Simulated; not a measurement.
## The g tensor of VCl2O, calculated

Aim: the g tensor that the resonance of VCl2O should show, with the hyperfine coupling at the magnetic ion.

Calculated with an electronic-structure code; DFT, PBE+U, plane-wave PAW, PAW set soft_2, collinear spin, scalar-relativistic.

## 1. The starting structure

It takes space group Immm (No. 71, orthorhombic). Conventional cell: a = 3.518 Å, b = 3.642 Å, c = 13.089 Å, α = 90.00°, β = 90.00°, γ = 90.00°. Nearest to V lie 2 O at 1.82 Å and 4 Cl at 2.42 Å. Nearest to Cl lie 2 V at 2.42 Å. Nearest to O lie 2 V at 1.82 Å. Farther neighbours and most contacts between anions are not listed.

The structure is a relaxed one from the Materials Project, so its cell can be off by a few per cent.

The primitive cell that is run holds one V ion, whose images are parallel to it.

## 2. Spin density and spin-orbit coupling

One collinear run gives the spin density, also at the nuclei; a second pass then couples the two spin channels by spin-orbit coupling for several directions of the moment, which gives orbital moments and direction energies. U = 3 eV on V is meant to offset the tendency of semilocal functionals to spread the spin.

input.yaml

```yaml
crystal:
  lattice:
    - [-1.758944, 1.82108, 6.544549]
    - [1.758944, -1.82108, 6.544549]
    - [1.758944, 1.82108, -6.544549]
  atoms:
    - { symbol: V, position: [0.5, 0.0, 0.5], spin: 1.0 }
    - { symbol: Cl, position: [0.372818, 0.372818, 0.0] }
    - { symbol: Cl, position: [0.627182, 0.627182, 0.0] }
    - { symbol: O, position: [0.0, 0.0, 0.0] }
magnetization:
  spin_polarized: true
kpoints:
  mp_grid: { grid: [7, 7, 7] }
scf:
  lower_state_search: "off"
  occupations: { method: fermi_dirac, width: 0.01 }
hamiltonian:
  xc: pbe
  hubbard: [{ species: V, l: d, u_eff: 3 }]
output:
  efg:
    contact_densities: true
    quadrupole_moments_barn: { V: -0.052, Cl: -0.08112, O: -0.02558 }
  forces: true
  eigenstates:
    nscf_kmesh: { grid: [7, 7, 7] }
    top_band: c47
    magnetocrystalline_anisotropy:
      directions:
# [... lines on directions and stored grids left out ...]
```

Run with:

```bash
$ dft run input.yaml --threads 2 --pin off --max-ram 5120MiB --backend cpu --events-out ev --progress --plain --runs-dir out
```

Numbers of over 12 decimals in the logs are rounded to 6 here.

The log of the run:

```text
basis.fft_grid_basis auto: the FFT boxes are laid along the combinations [[1, -1, 0], [0, 1, 0], [0, 1, 1]] of the cell's own vectors, 5.064, 7.017 and 3.518 Å long. The dense box has 36×48×24 points. Along the cell's own vectors, as sized, it would have 48×48×48, 2.67 times as many. Of the 8 symmetry operations that the crystal satisfies within crystal.symmetry.tolerance (time reversal apart; of a slab, those that k [...]
[...]
Engine: dft, x86_64-unknown-linux-gnu
Pseudopotentials: kind: paw
Pseudopotential: V, paw, valence charge 13, recommended cutoff 420 eV (normal), V.paw
Pseudopotential: Cl, paw, valence charge 7, recommended cutoff 420 eV (normal), Cl.paw
Pseudopotential: O, paw, valence charge 6, recommended cutoff 420 eV (normal), O.paw
Functional definition: PBE
  parameter kappa = 0.804
  parameter beta = 0.066725
  exchange = pbe_x(kappa = kappa, mu = beta*pi^2/3)
  correlation = pbe_c(beta = beta)
Crystal: 4 atoms, lattice volume = 83.853 Å³
Basis set: ecut = 420 eV, 1639 PW (Γ), FFT grids on a1−a2, a2, a2+a3, exchange–correlation on 72×96×48 points (8 copies of the dense FFT grid, shifted against one another)
Bands: 21, of which v1, the nominal top of the filled ones, is band 17 counted from 1 (16 counted from 0)
Symmetry: 8 space group operations
Space group: Immm (ITA 71), of the structure as read, at distance tolerance 4.4e-5 Å
Magnetic group: BNS 71.533 (UNI 631), of the structure as read, at distance tolerance 4.4e-5 Å
k-points: 64 of 343
Non-local potential: V, projectors of the file, l = 0: 3, l = 1: 2, l = 2: 3, l = 3: 1
Non-local potential: Cl, projectors of the file, l = 0: 2, l = 1: 2, l = 2: 2
Non-local potential: O, projectors of the file, l = 0: 2, l = 1: 2, l = 2: 1
PAW form: soft (Blöchl's): semilocal exchange-correlation on the pseudo side does not see the compensation charge
PAW one-centre angular grid: V, 590 points (default); XC on 64 Gauss nodes
PAW one-centre angular grid: Cl, 110 points (default); XC on 64 Gauss nodes
PAW one-centre angular grid: O, 110 points (default); XC on 64 Gauss nodes
Initial density: superposition of atomic densities (chi_scale 0.1, normalization cell, long waves kept (reshape's long-wave potential 0.11 eV rms))
Starting moments: Σ|m| = 1 μB on 1 of 4 sites
Initial wavefunctions: pseudopotential atomic-orbital guess
Functional: x = pbe(κ = 0.804, μ = 0.219515), c = pbe(β = 0.066725)
SCF iter   1: F=—  HF=-5640.084552 eV  |F-HF|=—  |Δ(HF+E_count)|=         —  Δρ=4.37e-2 (↑4.37e-2 ↓2.16e-2)  dr2=5.94e0  dr2_m=2.82e-1  M=1.000 μB ∫|m|=1.749 μB  β_m=1.00  ethr=3.10e-3  ⟨swp⟩=6.3  Hψ=12529  notcnv=0
preconditioner: auto → Kerker (q_TF=auto, 2.336 Å⁻¹)  [metal: Δε(μ)=0.010 eV  Ē_g=7.635 eV  σ=0.010 eV  W_gap=0.24  n_scr=20 (ndim 8)  ℏωp=20.3 eV  f_vac=0.137  D(μ)=3.23/eV (n_scr^D=24)]
spin=Collinear: Kerker preconditioning applied to the charge; magnetization (m = ρ↑ − ρ↓) channel mixes plain (no charge-response kernel on spin).
SCF iter   2: F=—  HF=-5639.968412 eV  |F-HF|=—  |Δ(HF+E_count)|=   1.16e-1  Δρ=1.89e-2 (↑1.89e-2 ↓1.41e-2)  dr2=1.22e0  dr2_m=1.85e-2  M=1.000 μB ∫|m|=1.717 μB  β_m=0.30  ethr=3.10e-3  ⟨swp⟩=3.0  Hψ=5440  notcnv=0  defer=64
SCF iter   3: F=—  HF=-5640.072815 eV  |F-HF|=—  |Δ(HF+E_count)|=   1.04e-1  Δρ=1.39e-2 (↑1.39e-2 ↓8.88e-3)  dr2=6.53e-1  dr2_m=1.65e-2  M=1.000 μB ∫|m|=1.733 μB  β_m=0.30  ethr=3.10e-3  ⟨swp⟩=2.0  Hψ=3458  notcnv=0  defer=64
SCF iter   4: F=—  HF=-5640.101079 eV  |F-HF|=—  |Δ(HF+E_count)|=   2.83e-2  Δρ=7.20e-3 (↑7.20e-3 ↓4.29e-3)  dr2=1.50e-1  dr2_m=1.04e-2  M=1.000 μB ∫|m|=1.684 μB  β_m=0.30  ethr=1.98e-3  ⟨swp⟩=2.0  Hψ=4222  notcnv=0  defer=64
SCF iter   5: F=—  HF=-5640.146620 eV  |F-HF|=—  |Δ(HF+E_count)|=   4.55e-2  Δρ=4.38e-3 (↑4.26e-3 ↓4.38e-3)  dr2=4.81e-2  dr2_m=6.68e-3  M=1.000 μB ∫|m|=1.643 μB  β_m=0.30  ethr=4.55e-4  ⟨swp⟩=2.2  Hψ=4265  notcnv=0  defer=64
SCF iter   6: F=—  HF=-5640.182557 eV  |F-HF|=—  |Δ(HF+E_count)|=   3.59e-2  Δρ=3.83e-3 (↑2.09e-3 ↓3.83e-3)  dr2=2.85e-2  dr2_m=3.19e-3  M=1.000 μB ∫|m|=1.646 μB  β_m=1.00  ethr=1.46e-4  ⟨swp⟩=2.1  Hψ=4412  notcnv=0  defer=64
SCF iter   7: F=—  HF=-5640.204491 eV  |F-HF|=—  |Δ(HF+E_count)|=   2.19e-2  Δρ=1.71e-3 (↑1.08e-3 ↓1.71e-3)  dr2=8.60e-3  dr2_m=3.06e-4  M=1.000 μB ∫|m|=1.615 μB  β_m=0.30  ethr=8.63e-5  ⟨swp⟩=2.2  Hψ=3701  notcnv=0  defer=64
SCF iter   8: F=—  HF=-5640.217964 eV  |F-HF|=—  |Δ(HF+E_count)|=   1.35e-2  Δρ=1.95e-3 (↑1.95e-3 ↓8.51e-4)  dr2=4.57e-3  dr2_m=7.94e-4  M=1.000 μB ∫|m|=1.588 μB  β_m=0.30  ethr=2.61e-5  ⟨swp⟩=2.2  Hψ=4318  notcnv=0  defer=64
SCF iter   9: F=—  HF=-5640.223503 eV  |F-HF|=—  |Δ(HF+E_count)|=   5.54e-3  Δρ=1.50e-3 (↑1.50e-3 ↓4.98e-4)  dr2=1.78e-3  dr2_m=6.40e-4  M=1.000 μB ∫|m|=1.576 μB  β_m=0.30  ethr=1.38e-5  ⟨swp⟩=2.4  Hψ=4392  notcnv=0  defer=64
SCF iter  10: F=—  HF=-5640.226679 eV  |F-HF|=—  |Δ(HF+E_count)|=   3.18e-3  Δρ=8.44e-4 (↑7.30e-4 ↓8.44e-4)  dr2=1.50e-4  dr2_m=4.30e-4  M=1.000 μB ∫|m|=1.568 μB  β_m=0.30  ethr=5.38e-6  ⟨swp⟩=2.5  Hψ=4688  notcnv=0  defer=64
[...]
spin-set hold released at iteration 12 (site moments contracting): the magnetisation degrees of freedom join the quasi-Newton model from the next iteration; the mixer history was flushed
SCF iter  13: F=—  HF=-5640.229805 eV  |F-HF|=—  |Δ(HF+E_count)|=   5.53e-4  Δρ=7.29e-4 (↑7.29e-4 ↓6.02e-4)  dr2=3.91e-5  dr2_m=3.36e-4  M=1.000 μB ∫|m|=1.540 μB  β_m=0.54  ethr=2.43e-7  ⟨swp⟩=2.0  Hψ=3371  notcnv=0  defer=64
SCF iter  14: F=—  HF=-5640.230741 eV  |F-HF|=—  |Δ(HF+E_count)|=   9.36e-4  Δρ=5.86e-4 (↑5.86e-4 ↓2.50e-4)  dr2=1.24e-4  dr2_m=1.33e-4  M=1.000 μB ∫|m|=1.508 μB  β_m=0.82  ethr=1.18e-7  ⟨swp⟩=2.4  Hψ=5156  notcnv=0  defer=64
SCF iter  15: F=—  HF=-5640.230935 eV  |F-HF|=—  |Δ(HF+E_count)|=   1.94e-4  Δρ=4.46e-4 (↑2.72e-4 ↓4.46e-4)  dr2=4.34e-4  dr2_m=7.85e-6  M=1.000 μB ∫|m|=1.491 μB  β_m=0.74  ethr=1.18e-7  ⟨swp⟩=2.3  Hψ=5445  notcnv=0  defer=64
SCF iter  16: F=—  HF=-5640.230905 eV  |F-HF|=—  |Δ(HF+E_count)|=   3.03e-5  Δρ=1.06e-4 (↑2.29e-5 ↓1.06e-4)  dr2=1.16e-5  dr2_m=1.64e-6  M=1.000 μB ∫|m|=1.483 μB  β_m=0.87  ethr=1.18e-7  ⟨swp⟩=2.0  Hψ=5158  notcnv=0  defer=64
SCF iter  17: F=—  HF=-5640.230906 eV  |F-HF|=—  |Δ(HF+E_count)|=   1.25e-6  Δρ=3.01e-5 (↑3.01e-5 ↓7.11e-6)  dr2=7.62e-7  dr2_m=1.96e-7  M=1.000 μB ∫|m|=1.480 μB  β_m=0.85  ethr=3.53e-8  ⟨swp⟩=1.8  Hψ=3512  notcnv=0  defer=64
iter 18 did not close the SCF: its close was put off for a magnetic moment that had not settled (scf_convergence_deferred on its scf_iter line)
SCF iter  18: F=-5640.230906 eV  HF=-5640.230906 eV  |F-HF|=1.15e-8  |Δ(HF+E_count)|=   4.28e-8  Δρ=9.81e-6 (↑7.32e-6 ↓9.81e-6)  dr2=5.39e-8  dr2_m=4.44e-8  M=1.000 μB ∫|m|=1.480 μB  β_m=0.92  ethr=3.03e-10  ⟨swp⟩=8.7  Hψ=17926  notcnv=0
iter 19 met the thresholds in force, and the SCF goes on: an eigenvalue changes by 0.24 meV, over its tolerance of 0.06 meV (output.eigenvalues, Limitations)
SCF iter  19: F=-5640.230906 eV  HF=-5640.230906 eV  |F-HF|=1.78e-9  |Δ(HF+E_count)|=   7.04e-8  Δρ=2.09e-6 (↑2.09e-6 ↓1.52e-6)  dr2=7.29e-9  dr2_m=2.22e-9  M=1.000 μB ∫|m|=1.479 μB  β_m=0.96  ethr=1.63e-10  ⟨swp⟩=5.8  Hψ=15579  notcnv=0
SCF iter  20: F=-5640.230906 eV  HF=-5640.230906 eV  |F-HF|=2.43e-9  |Δ(HF+E_count)|=   4.30e-9  Δρ=7.87e-7 (↑7.87e-7 ↓5.05e-7)  dr2=3.38e-9  dr2_m=5.35e-11  M=1.000 μB ∫|m|=1.479 μB  ethr=2.21e-11  ⟨swp⟩=5.0  Hψ=14097  notcnv=0
SCF 1 converged in 20 iterations: F = -5640.230906 eV  dr2 = 3.38e-9
  greatest PAW one-centre occupation: 1.000 electrons in one spin orbital (limit 2), on the V atom at site 0 (counted from 0), in its partial waves of l = 0
NSCF: frozen V_eff on 64 k-points
Magnetocrystalline anisotropy: 0 of 64 k-points coupled
Magnetocrystalline anisotropy: 64 of 64 k-points coupled
SCF converged after 20 iterations
an eigenvalue changed by more than its tolerance at an iteration that met the thresholds in force, so the SCF went on 1 time: the last check found none over its tolerance
Magnetization: 1.0000 μB (17.0000 up, 16.0000 down)
Absolute magnetization: 1.4793 μB (∫|ρ↑−ρ↓|, with the PAW one-centre terms)
Spin contamination: 0.0360 ħ² per cell (⟨S²⟩ above its minimum at these occupations)
Per-site moments (μB) at R_I (Å): [(0.863505, 0.7511955), (-0.030205, 0.998991), (-0.030205, 0.998991), (-0.137004, 0.7511955)]
Free energy (F): -5640.230906 eV
Harris-Foulkes:  -5640.230906 eV  (|F-HF|=2.43e-9)
Internal energy: -5640.230906 eV  (E = F + TS)
E sigma→0 (E₀):  -5640.230906 eV
Fermi energy:    3.086189 eV
[...]
--- Forces (eV/Å), atoms counted from 1 ---
  atom   1  V     -0.00000000     0.00000000    -0.00000000
  atom   2  Cl     0.00000000     0.00000000     0.06553653
  atom   3  Cl    -0.00000000     0.00000000    -0.06553653
  atom   4  O     -0.00000000     0.00000000     0.00000000
  max |Σ_I F_I| component: 5.44e-29 eV/Å
--- PAW observables at the nuclei: V_zz in 10²¹ V/m², potentials from the cell's mean, atoms counted from 1 ---
  atom   1  V  V_zz =    -7.030180   η = 0.1102   by run symmetry: allowed   C_q = +8.8394 MHz
            electrostatic potential = -2682.863561 V   contact ρ = 66007.395918 e/Å³   contact ρ_s (e/Å³): all electrons -0.693921, valence +1.224374
  atom   2  Cl V_zz =   -12.590233   η = 0.3259   by run symmetry: allowed   C_q = +24.6954 MHz
            electrostatic potential = -1773.207553 V   contact ρ = 24096.316273 e/Å³   contact ρ_s (e/Å³): all electrons -0.002048, valence -0.010951
  atom   3  Cl V_zz =   -12.590233   η = 0.3259   by run symmetry: allowed   C_q = +24.6954 MHz
            electrostatic potential = -1773.207553 V   contact ρ = 24096.316273 e/Å³   contact ρ_s (e/Å³): all electrons -0.002048, valence -0.010951
  atom   4  O  V_zz =    +0.636843   η = 0.0769   by run symmetry: allowed   C_q = -0.3939 MHz
            electrostatic potential = -618.463877 V   contact ρ = 2159.019926 e/Å³   contact ρ_s (e/Å³): all electrons -0.213636, valence -0.435861
--- Band table (eV; the first three rows and the last of 128) ---
[...]
Occupation matrices written to <dir>
```

It took 68 s on 2 threads of Intel Xeon Platinum 8259CL at 2.50GHz (Skylake/Cascade Lake), shared host; peak memory 0.82 GiB.

The cell carries 1.00 μB, S = 1/2 on each ion. V (atom 1) has 2 O + 4 Cl at 1.82 to 2.42 Å round it and 0.86 μB in its sphere.

The spin-orbit pass, by direction of the magnetisation (its table summed over the atoms):

| direction | energy (meV) | orbital moment (μB) | on atom 1 (μB) |
| --- | --- | --- | --- |
| [1 0 0] | 0.0000 | -0.0268 | -0.0234 |
| [0 1 0] | 0.0394 | -0.0197 | -0.0218 |
| [0 0 1] | -0.0042 | -0.0255 | -0.0218 |
| [1 1 0] | 0.0197 | -0.0233 | -0.0226 |
| [1 0 1] | -0.0021 | -0.0262 | -0.0226 |
| [0 1 1] | 0.0176 | -0.0226 | -0.0218 |
| [1 1 1] | 0.0117 | -0.0240 | -0.0223 |

With g(n) = 2.0023 + L(n)/S, L and S summed over the cell's ions (S = 1/2), fitted to a symmetric tensor and averaged over the point group, the principal values are:

| g | axis x | axis y | axis z |
| --- | --- | --- | --- |
| 1.9487 | 1.00 | 0.00 | 0.00 |
| 1.9513 | 0.00 | 0.00 | 1.00 |
| 1.9629 | 0.00 | 1.00 | 0.00 |

For S = 1/2 there is no zero-field splitting, so the direction energies aren't used.

Contact couplings, A_iso = (4μ₀/3h) μB g_N μN ρ_s(0)/2S, with the ion's S:

| atom | nucleus | atoms with this value | A_iso (MHz) |
| --- | --- | --- | --- |
| 1 | ⁵¹V | 1 | -120.9 |
| 4 | ¹⁷O | 1 | 19.2 |
| 2 | ³⁵Cl | 2 | -0.1 |

The ion's own value rests on core polarisation and comes out too small in this program at this level.

## 3. The ladder

No level is known beforehand to be right for these quantities, so U, numerical settings and the datasets are varied. Also left out: PBE and LDA, where the gap closes (under 0.06 eV), so that a single-ion reading fails.

Times are on 2 threads of Intel Xeon Platinum 8259CL at 2.50GHz (Skylake/Cascade Lake), shared host.

| run | mesh | time | moment (μB) | g₁ | g₂ | g₃ | A_iso ⁵¹V (MHz) | A_iso ¹⁷O (MHz) |
| --- | --- | --- | --- | --- | --- | --- | --- | --- |
| PBE+U V 3 eV | 7×7×7 | 68 s | 1.00 | 1.9487 | 1.9513 | 1.9629 | -120.9 | 19.2 |
| PBE+U V 2 eV | 7×7×7 | 61 s | 1.00 | 1.9507 | 1.9534 | 1.9649 | -113.6 | 16.6 |
| PBE+U V 3 eV, finer mesh | 10×10×10 | 2 min | 1.00 | 1.9487 | 1.9511 | 1.9628 | -121.0 | 19.2 |
| PBE+U V 3 eV, JTH datasets | 7×7×7 | 2.3 min | 1.00 | 1.9511 | 1.9537 | 1.9613 | -122.4 | 19.3 |

## 4. Summary of results

- spin: S = 1/2 on V (as for V⁴⁺ d¹), 2 O + 4 Cl at 1.82 to 2.42 Å
- g: 1.9487, 1.9513, 1.9629
- A_iso on V, atom 1: -120.9 MHz (⁵¹V)
- A_iso on O, atom 4: 19.2 MHz (¹⁷O)
- A_iso on Cl, atom 2: -0.1 MHz (³⁵Cl), unsettled: -0.1 to 0.5 over the runs

What this shows: As a paramagnet of local spins, VCl2O has S = 1/2 on each ion and g = 1.9487, 1.9513, 1.9629 (PBE+U V 3 eV); the run puts the contact coupling on V at -121 MHz. The shift is negative: in a shell less than half full the orbital moment opposes the spin. The mean g shift is -0.046 at U = 2 eV and -0.048 at U = 3 eV. The run with finer mesh moves g by 0.0002. Over the levels the principal g values move by up to 0.0021. Other datasets (JTH, at their own cutoff of 1410 eV) move it by 0.0024. Orbital moments are counted in the atomic spheres alone. The contact coupling of a d ion comes from core polarisation, which the runs underestimate, at times by more than half, by the functional and perhaps by the program's treatment of the core; the orbital part of the hyperfine coupling isn't included. The parallel pattern is a device, not a claim about the crystal's order. In it the couplings also hold the fields sent by neighbouring ions, which cancel in part in other patterns, so they aren't those of a dilute ion.

[Logs are printed without paths, hosts, clocks, repeated set-up lines and the standing remarks that a program may print on its own settings, such as how far it seeks lower states.]

[Hosts, paths, dates, database ids (printed as entryN), source tags and the programs' standing remarks are cut or masked in the printed files.]

[A later check with an all-electron program, on Mn²⁺ in one crystal, gave about the same coupling, so for Mn the shortfall against experiment is probably not the program's treatment of the core; other ions were not checked so.]
